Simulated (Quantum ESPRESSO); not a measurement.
# Energy-loss spectra of BaF2 (Frankdicksonite) at finite momentum, part 2 of 2

What would EELS show for BaF2 (Frankdicksonite) at finite q?

Quantum ESPRESSO 7.5; DFT, PBE, plane waves with norm-conserving potentials (PseudoDojo), scalar-relativistic, Liouville-Lanczos linear response at finite momentum transfer.

So far. Step 2 (Ground state): There is a gap, 6.83 eV on this mesh (points off the mesh can give less).

## (4) Loss function, TDDFT (continued)

|q| = 0.30 Å⁻¹. The momentum lies along (1.00, 0.00, 0.00); sum at mesh points, not converged in k. Table of loss function −Im 1/ε(q,E), q = 0.30 Å⁻¹ by energy loss; read off at these points:

```csv
energy loss (eV),"loss function −Im 1/ε(q,E), q = 0.30 Å⁻¹"
0.0,0
1.0,8.9e-4
2.0,0.00183
3.0,0.00289
4.0,0.00419
5.0,0.00590
6.0,0.00839
7.0,0.0127
8.0,0.0226
9.0,0.0834
10.0,0.230
11.0,0.351
12.0,0.413
12.4,0.418
13.0,0.410
14.0,0.377
15.0,0.342
16.0,0.317
17.0,0.305
18.0,0.307
19.0,0.325
20.0,0.363
21.0,0.429
22.0,0.536
23.0,0.704
24.0,0.946
25.0,1.22
26.0,1.37
27.0,1.28
28.0,1.07
29.0,0.875
30.0,0.742
31.0,0.662
32.0,0.621
33.0,0.605
34.0,0.598
35.0,0.588
36.0,0.560
37.0,0.511
38.0,0.447
39.0,0.380
40.0,0.320
```

The loss function −Im 1/ε(q,E), q = 0.30 Å⁻¹ has its highest peak at 26.1 eV.

## (5) Loss function, RPA

eels.in reads:

```
&lr_input
  prefix = 'x'
  outdir = './tmp'
  restart = .false.
/
&lr_control
  calculator = 'lanczos'
  itermax = 300
  q1 = 0.20933
  q2 = 0.0
  q3 = 0.0
  approximation = 'RPA_with_CLFE'
  pseudo_hermitian = .true.
/
```

spectrum.in reads:

```
&lr_input
  prefix = 'x'
  outdir = './tmp'
  eels = .true.
  itermax0 = 300
  itermax = 20000
  extrapolation = 'osc'
  epsil = 0.02205
  units = 1
  start = 0.0
  end = 40
  increment = 0.08
/
```

Launch:

```
$ mpirun -n 4 turbo_eels.x -nk 4 -in eels.in
$ turbo_spectrum.x -in spectrum.in
```

The log of the run:

```text
[banner, memory and clock lines left out]

     IMPORTANT: XC functional enforced from input :
     Exchange-correlation= PBE
                           (   1   4   3   4   0   0   0)
     Any further DFT definition will be discarded

     G-vector sticks info

     I. Timrov, N. Vast, R. Gebauer, and S. Baroni,
     Electron energy loss and inelastic x-ray scattering cross sections
     from time-dependent density-functional perturbation theory
     Phys. Rev. B 88, 064301 (2013); ibid. 91, 139901 (2015).

     I. Timrov, N. Vast, R. Gebauer, and S. Baroni,
[...]
Lanczos iteration:    299
     alpha(00000299)=  0.000000
     beta (00000299)= 45.332426
     gamma(00000299)= 45.332426
     z1=       1  0.000000000000000E+00  0.000000000000000E+00

     Lanczos iteration:    300
     alpha(00000300)=  0.000000
     beta (00000300)= 45.986992
     gamma(00000300)= 45.986992
     z1=       1 -0.356885079979045E-02 -0.635723809185041E-13
     End of Lanczos iterations

     Finished linear response calculation...

                                        0.00s GPU  (     150 calls)
                                        0.00s GPU  (    1800 calls)

     US routines

     EELS routines
                                        0.00s GPU  (     150 calls)
```

Wall time 4.9 min (4 MPI ranks of Arm Neoverse V2, shared host); peak memory 0.25 GiB; 20 min of CPU time.

This step gave:

| Quantity | Value |
| --- | --- |
| f-sum rule violated by | 48.2 % |
| centre of weight of the strongest loss peak in the window | 27.12 eV |

|q| = 0.30 Å⁻¹. The momentum lies along (1.00, 0.00, 0.00); sum at mesh points, not converged in k. The loss function −Im 1/ε(q,E), q = 0.30 Å⁻¹ by energy loss; read off at these points:

energy loss (eV), loss function −Im 1/ε(q,E), q = 0.30 Å⁻¹ and a bar:
```
      0.0       0.00 
      1.0       0.00 
      2.0       0.00 
      3.0       0.00 
      4.0       0.00 
      5.0       0.01 
      6.0       0.01 
      7.0       0.01 
      8.0       0.02 #
      9.0       0.05 #
     10.0       0.22 ######
     11.0       0.36 #########
     12.0       0.43 ###########
     12.4       0.43 ###########
     13.0       0.42 ###########
     14.0       0.39 ##########
     15.0       0.35 #########
     16.0       0.33 ########
     17.0       0.31 ########
     18.0       0.31 ########
     19.0       0.32 ########
     20.0       0.35 #########
     21.0       0.40 ##########
     22.0       0.48 ############
     23.0       0.60 ###############
     24.0       0.77 ####################
     25.0       0.98 #########################
     26.0       1.14 #############################
     26.6       1.17 ##############################
     27.0       1.16 ##############################
     28.0       1.05 ###########################
     29.0       0.89 #######################
     30.0       0.77 ####################
     31.0       0.68 #################
     32.0       0.63 ################
     33.0       0.60 ###############
     34.0       0.59 ###############
     35.0       0.57 ###############
     36.0       0.55 ##############
     37.0       0.51 #############
     38.0       0.45 ############
     39.0       0.39 ##########
     40.0       0.33 #########
```

The centre of weight of the strongest loss peak goes from 26.4 to 27.1 eV, at about the same cost.

## (6) Summary of results

| Property | Result |
| --- | --- |
| centre of weight of the strongest loss peak in the window (loss function, TDDFT, q = 0.30 per Å) | 26.4 eV |
| centre of weight of the strongest loss peak in the window (loss function, RPA, q = 0.30 per Å) | 27.1 eV |

**Reading.** The centre of weight of the loss peak moves in “loss function, RPA” (+3 %). At q = 0.30 Å⁻¹ the loss function has distinct maxima near 12.4 eV and 26.1 eV. Heights and fine structure depend on the k-mesh and the broadening typed, and on the length of the Lanczos chain. Spin-orbit coupling is left out although heavy atoms are present. The window ends at 40 eV, and stronger loss can lie above it. Excitons are missing, and the PBE gap shifts the onset of loss.

[Machine, clock, banner and «Message from routine» lines are left out of the logs.]

[Logs are printed without paths, hosts, clocks, repeated set-up lines and the standing remarks that a program may print on its own settings, such as how far it seeks lower states.]

[Hosts, paths, dates, database ids (printed as entryN), source tags and the programs' standing remarks are cut or masked in the printed files.]
